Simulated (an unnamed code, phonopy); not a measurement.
# Grüneisen parameter of the lowest optical zone-centre mode of ScAl₃, tested at an expanded volume

ScAl₃ strengthens aluminium alloys as fine precipitates. To estimate its thermal expansion, or its free energy when hot, one needs to know how its vibrations soften as the lattice expands. Here the lowest optical zone-centre mode is followed through five volumes, and two simple laws are asked for its frequency at a sixth, 1.05 V₀. The first attempt at the Grüneisen parameter below contains an error, which a check against the pressures exposes and which is then corrected.

## Two laws for one mode

The mode Grüneisen parameter is defined by

γ = −d ln ω / d ln V.

If γ is constant, integration from V₀ to V gives

ln(ω/ω₀) = −γ ln(V/V₀), or ω = ω₀ (V/V₀)^(−γ).

With X = 100 ln(V/V₀) and Y = 100 ln(ω/ω₀), this is a straight line of slope −γ.

The rival law starts from ω² as a force constant over a mass. Suppose that a short-range term falls linearly with volume, while an opposing long-range term hardly changes. Then ω² = ω₀² − k(V/V₀ − 1). The definition of γ at V₀ gives k = 2γ₀ω₀², so

ω² = ω₀² [1 − 2γ₀(V/V₀ − 1)],

which vanishes at V/V₀ = 1 + 1/(2γ₀). This is Cochran's soft-mode form. Its physical picture belongs to ionic crystals; in metallic ScAl₃ it serves only as a rival curve.

The laws differ in curvature. Put x = ln(V/V₀), so that V/V₀ − 1 ≈ x + x²/2. The soft-mode law becomes

ω²/ω₀² ≈ 1 − 2γ₀x − γ₀x².

Taking half the logarithm, to second order,

ln(ω/ω₀) ≈ −γ₀x − ½γ₀(1 + 2γ₀)x².

Hence dγ/d ln V = γ₀(1 + 2γ₀) at V₀, where the power law has zero.

## The line through five volumes

The frequencies are harmonic values for the static lattice, computed with the unnamed code and phonopy using the PBEsol functional. V₀ is the volume of zero static pressure at that level. Starting structures of one or more of the runs came from the Materials Project.

| quantity | symbol | value | unit | origin |
| --- | --- | --- | --- | --- |
| withheld volume over V₀ | v^* | 1.05 | – | setting of the series |
| frequency at V₀ | ω_0 | 243.76 | cm⁻¹ | computed [1] |
| frequency at 0.97 V₀ (first fitted row) | ω_a | 256.30 | cm⁻¹ | computed [1] |
| frequency at 1.03 V₀ (last fitted row) | ω_b | 231.64 | cm⁻¹ | computed [1] |

[1] Computed: unnamed-code runs, post-processed by phonopy 4.10.0, DFT PBEsol, scalar-relativistic, plane waves, PAW; PAW set soft_1.

Least squares minimises Σ(Y − a − bX)². Setting the derivative with respect to a to zero gives a = Ȳ − bX̄. With u = X − X̄ and w = Y − Ȳ, the sum becomes Σ(w − bu)², and its derivative with respect to b vanishes when

b = Σuw / Σu² = S_xy / S_xx.

Fitted rows; u = X less its mean, w = Y less its mean; the sums of the last two columns are S_xx and S_xy (computed: unnamed-code runs, post-processed by phonopy 4.10.0, DFT PBEsol, scalar-relativistic, plane waves, PAW; PAW set soft_1):

| V/V₀ | ω (cm⁻¹) | P (GPa) | X | Y | u | w | u² | u·w |
| --- | --- | --- | --- | --- | --- | --- | --- | --- |
| 0.97 | 256.30 | 2.97 | −3.046 | 5.016 | −3.0236 | 5.0374 | 9.142 | −15.231 |
| 0.985 | 249.97 | 1.43 | −1.511 | 2.516 | −1.4886 | 2.5374 | 2.216 | −3.777 |
| 1 | 243.76 | 0.00 | 0.000 | 0.000 | 0.0224 | 0.0214 | 0.001 | 0.000 |
| 1.015 | 237.65 | −1.32 | 1.489 | −2.539 | 1.5114 | −2.5176 | 2.284 | −3.805 |
| 1.03 | 231.64 | −2.54 | 2.956 | −5.100 | 2.9784 | −5.0786 | 8.871 | −15.126 |
| sum |  |  | −0.112 | −0.107 |  |  | 22.514 | −37.939 |
| mean |  |  | −0.0224 | −0.0214 |  |  |  |  |

b = −37.939 / 22.514 = −1.685

a = −0.0214 − (−1.685) × (−0.0224) = −0.0591

Residuals of the line, Y less (intercept + slope × X) (arithmetic):

| X | Y | line | residual |
| --- | --- | --- | --- |
| −3.046 | 5.016 | 5.0734 | −0.0574 |
| −1.511 | 2.516 | 2.4869 | 0.0291 |
| 0.000 | 0.000 | −0.0591 | 0.0591 |
| 1.489 | −2.539 | −2.5681 | 0.0291 |
| 2.956 | −5.100 | −5.0400 | −0.0600 |

The scatter is the root of the sum of squared residuals over n − 2 = 3:

s = √(Σr²/3) = 0.063.

## A first value of γ

Volume acts on the lattice through its force constants, and these go as ω². The slope to read is therefore that of ln ω², twice the fitted one:

γ = −2 × (−1.685) = 3.37.

For the pressure coefficient, the chain rule with B₀ = −dP/d ln V gives

dω/dP = (dω/d ln V)(d ln V/dP) = γω₀/B₀.

The pressures at 0.985 and 1.015 V₀ give the bulk modulus:

B₀ = −(−1.32 − 1.43) / ln(1.015/0.985) = 91.7 GPa

dω/dP = 3.37 × 243.76 / 91.7 = 8.96 cm⁻¹/GPa

## The check and the correction

The same two rows give the pressure coefficient directly. The fall in frequency over the fall in pressure is (249.97 − 237.65) / (1.43 + 1.32) ≈ 4.5 cm⁻¹/GPa. The tabulated frequencies change only half as fast as the formula claims.

The factor of two entered with ln ω². If ω goes as V^(−γ), the force constant goes as V^(−2γ), so 3.37 is the exponent 2γ of the force constant. The definition of γ contains ln ω, which is what the line was fitted to:

γ = −b = 1.69

dω/dP = 1.69 × 243.76 / 91.7 = 4.49 cm⁻¹/GPa

This agrees with the direct difference, as it should: the same two pressures enter both, so the check tests the algebra and not the calculated data. The fitted a and b were never affected.

## Is γ constant?

The residuals are negative at both ends and positive between, so γ rises with volume. The outermost pairs of rows show by how much:

- From 0.97 to 0.985 V₀: (5.016 − 2.516) / (3.046 − 1.511) ≈ 1.6.
- From 1.015 to 1.03 V₀: (5.100 − 2.539) / (2.956 − 1.489) ≈ 1.7.

A rise of about 0.1 over 0.045 in ln V is a rate of 2 to 3. The power law has zero and the soft-mode law about 7, so the mode should fall between them, nearer the power law.

## Predictions at 1.05 V₀

For the power law:

X* = 100 × ln 1.05 = 4.879

a + bX* = −0.0591 − 8.221 = −8.280

ω*(power) = 243.76 × exp(−8.280/100) = 224.39 cm⁻¹

If the scatter is treated as independent, a new row has variance s², the mean of the fitted rows s²/n, and the slope s²/S_xx. The last is multiplied by the squared distance from the centre of the data:

σ = s √[1 + 1/n + (X* − X̄)²/S_xx]

σ = 0.063 × √(1 + 1/5 + 4.901²/22.514) = 0.095

This is in per cent of ω, or about 0.2 cm⁻¹. Since the calculations are deterministic, it is a yardstick for misfit and numerical noise, not a probability.

For the soft-mode law, the line in ω² is drawn through the first and last fitted rows:

c = (231.64² − 256.30²) / (1.03 − 0.97) = −2.005×10⁵ cm⁻²

ω*(soft) = √[231.64² − 2.005×10⁵ × (1.05 − 1.03)] = 222.82 cm⁻¹

The line reaches zero at

V/V₀ = 1.03 + 231.64² / (2.005×10⁵) = 1.30.

So distant an extrapolation measures how fast the force constant falls; it doesn't predict an instability.

| quantity | estimate | reference | unit | estimate less reference |
| --- | --- | --- | --- | --- |
| frequency at 1.05 V₀, power law | 224.39 | 223.79 (a) | cm⁻¹ | +0.60 (+0.3 %) |
| the same, soft-mode law | 222.82 | 223.79 (a) | cm⁻¹ | −0.97 (−0.4 %) |

(a) Full calculation of the withheld volume, by unnamed-code runs, post-processed by phonopy 4.10.0, DFT PBEsol, scalar-relativistic, plane waves, PAW; PAW set soft_1.

## Which law does better

The power law does, missing by 0.60 cm⁻¹ against 0.97 cm⁻¹. The reference is a full calculation at the same PBEsol level, so this tests the laws and not the functional. It lies between the two predictions, as the drift of γ indicated: the power law leaves out the curvature and comes out high, while the soft-mode law has too much and comes out low.

The two laws were anchored differently, but this doesn't decide the ranking. The fitted power line passes 0.06 % above the last row; starting it from that row would lower its prediction by about 0.1 cm⁻¹ and bring it closer still.

## What limits the accuracy

The limiting input is γ beyond the fitted range. At 1.05 V₀ the relative change in frequency is about −0.05 times the change in γ, so raising γ by 0.1 lowers the frequency by 0.5 %, or about 1 cm⁻¹. The power law's miss corresponds to a γ too small by about 0.05, which the observed drift can account for. Further out, the neglected curvature grows as the square of ln(V/V₀), and a constant γ becomes steadily less safe.

For the real crystal, the computed V₀ matters more. An error of 1 % in volume, a plausible size for PBEsol, shifts the frequency by about 1.7 %, or 4 cm⁻¹, which is more than either law's miss.

Wall times in the study that this comes from, which may hold more runs than are used here (unnamed code, PBEsol, ScAl3, 4 atoms, k-mesh 10×10×10, cutoff 420 eV), all on 8 threads of Arm Neoverse V1, shared host:

| run | q-mesh | runs | wall time |
| --- | --- | --- | --- |
| cell relaxation | – | 2 | 2.4 to 2.5 s each |
| DFPT phonons | 2×2×2 | 6 | 54 to 60 s each |
| SCF | – | 5 | 0.73 to 1.1 s each |
